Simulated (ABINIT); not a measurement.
## Barium (Im-3m): electron-phonon coupling

Aim: phonons of metallic Barium (Im-3m) and how strongly they couple to the electrons.

Calculated with ABINIT 10.8.3; DFT PBEsol, scalar-relativistic, plane waves, PseudoDojo norm-conserving pseudopotentials.

This is a report of a sequence of runs, with most program output left out.

The database entry behind the starting cell differs from later determinations by our own check (0.1 to 0.3 % short, probably kX units), so it need not match the best structure at ambient conditions.

**1. Set-up**

It takes space group Im-3m (No. 229, cubic). Conventional cell: a = 5.013 Å, b = 5.013 Å, c = 5.013 Å, α = 90.00°, β = 90.00°, γ = 90.00°. Nearest to Ba lie 8 Ba at 4.34 Å.

**2. A first look**

A first run with smearing and empty bands tells whether the crystal has a gap, which decides between fixed occupations and smearing later on.

Input file probe.abi:

```
# ground state
tolvrs 1.0d-08
prtden 1
prtwf 1

# basis, mesh and filling
ecut 21.5
ngkpt 6 6 6
nshiftk 1
shiftk 0.0 0.0 0.0
istwfk *1
occopt 7
tsmear 0.005
nband 11
nstep 100
diemac 9.0
prtebands 0
prtgsr 0

# cell and atoms
acell 3*1.0 Angstrom
rprim 
    -2.5065 2.5065 2.5065
    2.5065 -2.5065 2.5065
    2.5065 2.5065 -2.5065
ntypat 1
znucl 56
natom 1
typat 1
xred 
    0.0 0.0 0.0
pp_dirpath "./pseudo"
pseudos "Ba.upf"
```

The run is started by

```bash
$ OMP_NUM_THREADS=1 mpirun -n 4 abinit probe.abi > probe.log
```

Wall time 3.5 s (4 MPI ranks of AMD EPYC 9R14 (Zen 4), shared host).

Read from the output:

| Quantity | Value |
| --- | --- |
| volume per atom | 62.99 Å³ |
| pressure | -0.5491 GPa |
| gap on the k-mesh | 0 eV |

No gap opens on this mesh, so smearing is kept; the printed pressure holds the stress of the finite basis too.

**3. Relaxation**

The harmonic expansion needs vanishing forces, and a free crystal bears no stress, so cell and atoms are brought to rest. Stress is more sensitive to the basis than forces are: the last 3 Ha under the cutoff are smoothed with ecutsm, and the cutoff is raised above that of the later runs.

Input file relax.abi:

```
# relaxation
ionmov 2
optcell 2
dilatmx 1.08
ntime 40
tolmxf 1.0d-05
tolvrs 1.0d-14
prtwf 0
prtden 0
chksymtnons 0

# basis, mesh and filling
ecut 28.0
ecutsm 3.0
ngkpt 8 8 8
nshiftk 1
shiftk 0.0 0.0 0.0
istwfk *1
occopt 7
tsmear 0.01
nband 11
nstep 100
diemac 1000000.0
prtebands 0
prtgsr 0

# cell and atoms
acell 3*1.0 Angstrom
rprim 
    -2.5065 2.5065 2.5065
    2.5065 -2.5065 2.5065
    2.5065 2.5065 -2.5065
ntypat 1
znucl 56
natom 1
typat 1
xred 
    0.0 0.0 0.0
pp_dirpath "./pseudo"
pseudos "Ba.upf"
```

The run is started by

```bash
$ OMP_NUM_THREADS=1 mpirun -n 4 abinit relax.abi > relax.log
```

It took 29 s on 4 MPI ranks.

Step by step:

| step | energy less that of the first step (eV) | largest force (eV/Å) | volume (Å³) |
| --- | --- | --- | --- |
| 1 | 0.0000 | 0.0000 | 62.99 |
| 2 | -0.0005 | 0.0000 | 62.87 |
| 3 | -0.0091 | 0.0000 | 58.27 |
| 4 | -0.0091 | 0.0000 | 58.50 |

| conventional cell, symmetrised | before | after | change |
| --- | --- | --- | --- |
| a (Å) | 5.013 | 4.891 | -2.4 % |
| b (Å) | 5.013 | 4.891 | -2.4 % |
| c (Å) | 5.013 | 4.891 | -2.4 % |
| volume (Å³/atom) | 62.99 | 58.50 | -7.1 % |

Final coordinates:

```
Ba
1.0
    -2.44546    2.44546    2.44546
     2.44546   -2.44546    2.44546
     2.44546    2.44546   -2.44546
Ba
1
Direct
  0.00000 0.00000 0.00000
```

Numbers from this step:

| Item | Value |
| --- | --- |
| volume per atom | 58.50 Å³ |
| pressure | -0.001582 GPa |

The volume changes by -7.1 % in this run and stands -7.1 % from the first cell.

**4. Self-consistent run for the response**

First-order wavefunctions inherit every error of the ground state, hence the very tight tolvrs. Smearing stays on, as the first look found no gap above 0.3 eV.

Input file gs.abi:

```
# ground state
tolvrs 1.0d-16
prtden 1
prtwf 1

# basis, mesh and filling
ecut 21.5
ngkpt 8 8 8
nshiftk 1
shiftk 0.0 0.0 0.0
istwfk *1
occopt 7
tsmear 0.01
nband 11
nstep 100
diemac 1000000.0
prtebands 0
prtgsr 0

# cell and atoms
acell 3*1.0 Angstrom
rprim 
    -2.445459851 2.445459851 2.445459851
    2.445459851 -2.445459851 2.445459851
    2.445459851 2.445459851 -2.445459851
ntypat 1
znucl 56
natom 1
typat 1
xred 
    0.0 0.0 0.0
pp_dirpath "./pseudo"
pseudos "Ba.upf"
```

The run is started by

```bash
$ OMP_NUM_THREADS=1 mpirun -n 4 abinit gs.abi > gs.log
```

It took 6.2 s on 4 MPI ranks.

Numbers from this step:

* pressure: -0.01053 GPa

The cell stands at -0.011 GPa, close enough for phonons.

**5. Linear response at Γ**

At q = 0 one unit cell holds all displacements. The response is solved for single atoms along the cell's directions, and symmetry skips those that follow from others. The crystal is treated as a metal, which screens a static field, so no field response is asked.

Input file dfpt_gamma.abi:

```

# common to the responses
getwfk_filepath "gso_WFK"
kptopt 2
nqpt 1
qpt 0.0 0.0 0.0
asr 0
chneut 0

# displacements
rfphon 1
rfatpol 1 1
rfdir 1 1 1
tolvrs 1.0d-10
prtwf 0
prtpot 1

# basis, mesh and filling
ecut 21.5
ngkpt 8 8 8
nshiftk 1
shiftk 0.0 0.0 0.0
istwfk *1
occopt 7
tsmear 0.01
nband 11
nstep 100
diemac 1000000.0
prtebands 0
prtgsr 0

# cell and atoms
acell 3*1.0 Angstrom
rprim 
    -2.445459851 2.445459851 2.445459851
    2.445459851 -2.445459851 2.445459851
    2.445459851 2.445459851 -2.445459851
ntypat 1
znucl 56
natom 1
typat 1
xred 
    0.0 0.0 0.0
pp_dirpath "./pseudo"
pseudos "Ba.upf"
```

The run is started by

```bash
$ OMP_NUM_THREADS=1 mpirun -n 4 abinit dfpt_gamma.abi > dfpt_gamma.log
```

The job ended after 9.5 s (4 MPI ranks).

With one atom there are acoustic modes alone, which should vanish; they come out at 1.18 cm⁻¹ in size, the error that the sum rule removes later.

**6. Linear response on the mesh**

Linear response treats each wavevector of the 4×4×4 mesh in the unit cell; the first-order potentials are kept for the electron-phonon matrix elements.

Input file dfpt_q.abi:

```
ndtset 7

# wavevectors
qpt1 0.25 0.0 0.0
qpt2 0.5 0.0 0.0
qpt3 0.25 0.25 0.0
qpt4 0.25 0.25 0.25
qpt5 -0.25 0.25 0.25
qpt6 0.5 0.5 0.25
qpt7 0.5 0.5 0.5

# displacements
getwfk_filepath "gso_WFK"
getwfq_filepath "gso_WFK"
kptopt 3
nqpt 1
rfphon 1
rfatpol 1 1
rfdir 1 1 1
tolvrs 1.0d-10
prtwf 0
prtpot 1

# basis, mesh and filling
ecut 21.5
ngkpt 8 8 8
nshiftk 1
shiftk 0.0 0.0 0.0
istwfk *1
occopt 7
tsmear 0.01
nband 11
nstep 100
diemac 1000000.0
prtebands 0
prtgsr 0

# cell and atoms
acell 3*1.0 Angstrom
rprim 
    -2.445459851 2.445459851 2.445459851
    2.445459851 -2.445459851 2.445459851
    2.445459851 2.445459851 -2.445459851
ntypat 1
znucl 56
natom 1
typat 1
xred 
    0.0 0.0 0.0
pp_dirpath "./pseudo"
pseudos "Ba.upf"
```

The run is started by

```bash
$ OMP_NUM_THREADS=1 mpirun -n 4 abinit dfpt_q.abi > dfpt_q.log
```

Elapsed: 8.3 min, on 4 MPI ranks.

Numbers from this step:

```yaml
lowest_mode_on_the_q_mesh_acoustic_ones_at_the_zone_centre_apart: 17.88 cm⁻¹
```

Frequencies (cm⁻¹) before the sum rule at the irreducible wavevectors but Γ, which is solved apart; negative means imaginary. Frequencies by wavevector:

| q (fractions) | star | mode 1 | mode 2 | mode 3 |
| --- | --- | --- | --- | --- |
| 0.25 0 0 | 12 | 17.88 | 36.74 | 53.1 |
| 0.5 0 0 | 6 | 24.34 | 52.39 | 78.7 |
| 0.25 0.25 0 | 24 | 35.7 | 55.42 | 71.46 |
| 0.25 0.25 0.25 | 2 | 59.25 | 59.25 | 59.25 |
| -0.25 0.25 0.25 | 6 | 48.98 | 51.8 | 51.8 |
| 0.5 0.5 0.25 | 12 | 46.81 | 63.47 | 76.45 |
| 0.5 0.5 0.5 | 1 | 75.37 | 75.37 | 75.37 |

**7. Dispersion**

anaddb transforms the dynamical matrices to force constants and back along the path; points of the mesh come back as solved, but for the sum rule and, in polar crystals, the LO-TO term at Γ; the rest is interpolation.

Input file anaddb.abi:

```
ddb_filepath "all_DDB"
output_file "anaddb.abo"
outdata_prefix "anaddb"
ifcflag 1
ngqpt 4 4 4
nqshft 1
q1shft 0.0 0.0 0.0
asr 1
chneut 0
dipdip 0
dipquad 0
quadquad 0
enunit 0
eivec 0
nph1l 62
qph1l 
    0.0 0.0 0.0 1.0
    0.05 -0.05 0.05 1.0
    0.1 -0.1 0.1 1.0
    0.15 -0.15 0.15 1.0
    0.2 -0.2 0.2 1.0
    0.25 -0.25 0.25 1.0
    0.3 -0.3 0.3 1.0
    0.35 -0.35 0.35 1.0
    0.4 -0.4 0.4 1.0
    0.45 -0.45 0.45 1.0
    0.5 -0.5 0.5 1.0
    0.45 -0.45 0.5 1.0
    0.4 -0.4 0.5 1.0
    0.35 -0.35 0.5 1.0
    0.3 -0.3 0.5 1.0
    0.25 -0.25 0.5 1.0
    0.2 -0.2 0.5 1.0
    0.15 -0.15 0.5 1.0
    0.1 -0.1 0.5 1.0
    0.05 -0.05 0.5 1.0
    0.0 0.0 0.5 1.0
    0.0 0.0 0.45 1.0
    0.0 0.0 0.4 1.0
    0.0 0.0 0.35 1.0
    0.0 0.0 0.3 1.0
    0.0 0.0 0.25 1.0
    0.0 0.0 0.2 1.0
    0.0 0.0 0.15 1.0
    0.0 0.0 0.1 1.0
    0.0 0.0 0.05 1.0
    0.0 0.0 0.0 1.0
    0.025 0.025 0.025 1.0
    0.05 0.05 0.05 1.0
    0.075 0.075 0.075 1.0
    0.1 0.1 0.1 1.0
    0.125 0.125 0.125 1.0
    0.15 0.15 0.15 1.0
    0.175 0.175 0.175 1.0
    0.2 0.2 0.2 1.0
    0.225 0.225 0.225 1.0
    0.25 0.25 0.25 1.0
    0.275 0.175 0.275 1.0
    0.3 0.1 0.3 1.0
    0.325 0.025 0.325 1.0
    0.35 -0.05 0.35 1.0
    0.375 -0.125 0.375 1.0
    0.4 -0.2 0.4 1.0
    0.425 -0.275 0.425 1.0
    0.45 -0.35 0.45 1.0
    0.475 -0.425 0.475 1.0
    0.5 -0.5 0.5 1.0
    0.25 0.25 0.25 1.0
    0.225 0.225 0.275 1.0
    0.2 0.2 0.3 1.0
    0.175 0.175 0.325 1.0
    0.15 0.15 0.35 1.0
    0.125 0.125 0.375 1.0
    0.1 0.1 0.4 1.0
    0.075 0.075 0.425 1.0
    0.05 0.05 0.45 1.0
    0.025 0.025 0.475 1.0
    0.0 0.0 0.5 1.0
```

Input file mrgddb.in:

```
all_DDB
merged
8
dfpt_gammao_DDB
dfpt_qo_DS1_DDB
dfpt_qo_DS2_DDB
dfpt_qo_DS3_DDB
dfpt_qo_DS4_DDB
dfpt_qo_DS5_DDB
dfpt_qo_DS6_DDB
dfpt_qo_DS7_DDB
```

The run is started by

```bash
$ mrgddb < mrgddb.in > mrgddb.log
$ OMP_NUM_THREADS=1 anaddb anaddb.abi > anaddb.log
```

Run time: 0.76 s. Hardware: 1 thread.

Numbers from this step:

* lowest frequency on the path: 0 cm⁻¹

Anaddb. The phonon branches at the labelled points (cm⁻¹):

| point | branch 1 | branch 2 | branch 3 |
| --- | --- | --- | --- |
| Γ | 0 | 0 | 0 |
| halfway | 49 | 52 | 52 |
| H | 75 | 75 | 75 |
| halfway | 47 | 64 | 76 |
| N | 24 | 52 | 79 |
| halfway | 18 | 37 | 53 |
| Γ | 0 | 0 | 0 |
| halfway | 35 | 35 | 63 |
| P | 59 | 59 | 59 |
| halfway | 40 | 70 | 70 |
| H | 75 | 75 | 75 |
| jump to P | 59 | 59 | 59 |
| halfway | 40 | 57 | 73 |
| N | 24 | 52 | 79 |

All branches are real along the path.

**8. Density of states**

Sums over the zone need many more wavevectors than were solved, so the interpolation is sampled on a dense mesh.

Input file anaddb.abi:

```
ddb_filepath "all_DDB"
output_file "anaddb.abo"
outdata_prefix "anaddb"
ifcflag 1
ngqpt 4 4 4
nqshft 1
q1shft 0.0 0.0 0.0
asr 1
chneut 0
dipdip 0
dipquad 0
quadquad 0
prtdos 2
ng2qpt 13 13 13
dosdeltae 4.5563e-06
ntemper 11
temperinc 100.0
tempermin 0.0
```

The run is started by

```bash
$ OMP_NUM_THREADS=1 anaddb anaddb.abi > anaddb.log
```

Run time: 0.79 s. Hardware: 1 thread.

Read from the output:

```
share of modes beyond 3i cm⁻¹ on the dense interpolated mesh : 0
zero-point energy per atom                                   : 9.61 meV
heat capacity at 300 K                                       : 24.80 J/(mol atoms K)
vibrational entropy at 300 K                                 : 61.45 J/(mol atoms K)
```

Tetrahedra. Table of phonon density of states by wavenumber; read off at these points:

wavenumber (cm⁻¹), phonon density of states (1/cm⁻¹/cell) and a bar:
```
      0.0      0.000 
      5.0      0.000 
     10.0      0.002 #
     15.0      0.006 ##
     20.0      0.013 ####
     25.0      0.034 ##########
     30.0      0.047 ##############
     35.0      0.054 ################
     37.0      0.057 #################
     40.0      0.045 #############
     45.0      0.040 ############
     50.0      0.046 ##############
     53.0      0.066 ###################
     55.0      0.065 ###################
     60.0      0.053 ###############
     65.0      0.045 #############
     70.0      0.086 #########################
     72.0      0.102 ##############################
     75.0      0.075 ######################
     80.0      0.000
```

Harmonic thermodynamic functions per atom, summed over the density of states scaled to three modes an atom; melting is ignored. Thermodynamic functions:

| T (K) | F_vib (meV/atom) | S (J/mol-atom/K) | C_V (J/mol-atom/K) |
| --- | --- | --- | --- |
| 0 | 9.61 | 0 | 0 |
| 50 | 5.56 | 19.05 | 20.57 |
| 100 | -8.71 | 34.6 | 23.72 |
| 200 | -54.24 | 51.43 | 24.63 |
| 300 | -113.1 | 61.45 | 24.8 |
| 400 | -180.7 | 68.6 | 24.86 |
| 500 | -254.7 | 74.15 | 24.89 |
| 600 | -334 | 78.69 | 24.91 |
| 700 | -417.6 | 82.53 | 24.92 |
| 800 | -504.9 | 85.86 | 24.92 |
| 900 | -595.4 | 88.79 | 24.93 |
| 1000 | -688.9 | 91.42 | 24.93 |

At 300 K the heat capacity has reached 99 % of the Dulong-Petit value.

**9. Levels on a dense mesh**

The coupling is a sum over pairs of states at the Fermi level and needs a much denser mesh than the density does.

Input file nscf.abi:

```
# bands on a dense mesh
iscf -2
getden_filepath "gso_DEN"
tolwfr 1.0d-16
nbdbuf 2
prtwf 1

# basis, mesh and filling
ecut 21.5
ngkpt 16 16 16
nshiftk 1
shiftk 0.0 0.0 0.0
istwfk *1
occopt 7
tsmear 0.01
nband 11
nstep 100
diemac 1000000.0
prtebands 0
prtgsr 0

# cell and atoms
acell 3*1.0 Angstrom
rprim 
    -2.445459851 2.445459851 2.445459851
    2.445459851 -2.445459851 2.445459851
    2.445459851 2.445459851 -2.445459851
ntypat 1
znucl 56
natom 1
typat 1
xred 
    0.0 0.0 0.0
pp_dirpath "./pseudo"
pseudos "Ba.upf"
```

The run is started by

```bash
$ OMP_NUM_THREADS=1 mpirun -n 4 abinit nscf.abi > nscf.log
```

The job ended after 13 s (4 MPI ranks).

**10. Electron-phonon sums**

The double-delta sum over the Fermi surface is done by tetrahedra, which need no width.

Input file eph.abi:

```
# electron-phonon driver
optdriver 7
eph_task 1
getwfk_filepath "nscfo_WFK"
getddb_filepath "all_DDB"
getdvdb_filepath "all_DVDB"
ddb_ngqpt 4 4 4
eph_intmeth 2
eph_fsewin 0.15
symdynmat 0
dipdip 0
dipquad 0
quadquad 0
ph_ngqpt 12 12 12
ph_nqshift 1
ph_qshift 0.0 0.0 0.0
ph_intmeth 1
ph_smear 3.0 meV
ph_ndivsm 8
ph_nqpath 6
ph_qpath 
    0.0 0.0 0.0
    0.5 -0.5 0.5
    0.0 0.0 0.5
    0.0 0.0 0.0
    0.25 0.25 0.25
    0.5 -0.5 0.5
prtphdos 0

# basis, mesh and filling
ecut 21.5
ngkpt 16 16 16
nshiftk 1
shiftk 0.0 0.0 0.0
istwfk *1
occopt 7
tsmear 0.01
nband 11
nstep 100
diemac 1000000.0
prtebands 0
prtgsr 0

# cell and atoms
acell 3*1.0 Angstrom
rprim 
    -2.445459851 2.445459851 2.445459851
    2.445459851 -2.445459851 2.445459851
    2.445459851 2.445459851 -2.445459851
ntypat 1
znucl 56
natom 1
typat 1
xred 
    0.0 0.0 0.0
pp_dirpath "./pseudo"
pseudos "Ba.upf"
```

The run is started by

```bash
$ mrgdv merge all_DVDB dfpt_gammao_POT1 dfpt_qo_DS1_POT1 dfpt_qo_DS1_POT2 dfpt_qo_DS2_POT1 dfpt_qo_DS2_POT2 dfpt_qo_DS3_POT1 dfpt_qo_DS3_POT3 dfpt_qo_DS4_POT1 dfpt_qo_DS5_POT1 dfpt_qo_DS6_POT1 dfpt_qo_DS6_POT3 dfpt_qo_DS7_POT1
$ OMP_NUM_THREADS=1 mpirun -n 4 abinit eph.abi > eph.log
```

Wall time 31 s (4 MPI ranks).

Read from the output:

* electron-phonon coupling constant: 0.3205
* density of states at the Fermi level: 1.189 states/eV/cell
* logarithmic mean frequency weighted by the coupling: 55.7 K

Couplings of single modes at the solved wavevectors; frequencies and widths converted from Hartree. Mode couplings:

| q (fractions) | mode | frequency (cm⁻¹) | lambda | linewidth (GHz) |
| --- | --- | --- | --- | --- |
| 0.25 0 0 | 1 | 17.8 | 0.046 | 0.2 |
| 0.25 0 0 | 2 | 36.7 | 0.011 | 0.21 |
| 0.25 0 0 | 3 | 53.1 | 0.0656 | 2.57 |
| 0.5 0 0 | 1 | 24.3 | 1.171 | 9.61 |
| 0.5 0 0 | 2 | 52.4 | 0.146 | 5.56 |
| 0.5 0 0 | 3 | 78.7 | 0.0082 | 0.7 |
| 0.25 0.25 0 | 1 | 35.7 | 0.1057 | 1.87 |
| 0.25 0.25 0 | 2 | 55.4 | 0.0378 | 1.61 |
| 0.25 0.25 0 | 3 | 71.5 | 0.0533 | 3.78 |
| 0.25 0.25 0.25 | 1 | 59.2 | 0.2992 | 14.58 |
| 0.25 0.25 0.25 | 2 | 59.2 | 0.298 | 14.52 |
| 0.25 0.25 0.25 | 3 | 59.2 | 0.3153 | 15.37 |
| -0.25 0.25 0.25 | 1 | 49 | 0.3153 | 10.5 |
| -0.25 0.25 0.25 | 2 | 51.8 | 0.0942 | 3.51 |
| -0.25 0.25 0.25 | 3 | 51.8 | 0.0942 | 3.51 |
| 0.5 0.5 0.25 | 1 | 46.8 | 0.0486 | 1.48 |
| 0.5 0.5 0.25 | 2 | 63.5 | 0.019 | 1.06 |
| 0.5 0.5 0.25 | 3 | 76.4 | 0.0099 | 0.8 |
| 0.5 0.5 0.5 | 1 | 75.4 | 0.2055 | 16.21 |
| 0.5 0.5 0.5 | 2 | 75.4 | 0.2061 | 16.26 |
| 0.5 0.5 0.5 | 3 | 75.4 | 0.1735 | 13.68 |

ω_log is not in the output file: it is worked out here from the mode couplings with the weights of the stars. The run also writes an interpolated α²F; it is smeared by 3 meV, which distorts soft spectra, and is not used here.

λ sums to 0.32 on the q mesh, where the acoustic modes at Γ count as zero; the strongest single coupling, 1.2, is that of mode 1 at q = (0.5 0 0) (the Gaussian sums give totals of 0.28 and 0.44).

(Part 1 of 2 ends here.)

[Host names and launcher messages were left out of these logs when they were recorded.]

[Logs are printed without paths, hosts, clocks, repeated set-up lines and the standing remarks that a program may print on its own settings, such as how far it seeks lower states.]

[Hosts, paths, dates, database ids (printed as entryN), source tags and the programs' standing remarks are cut or masked in the printed files.]
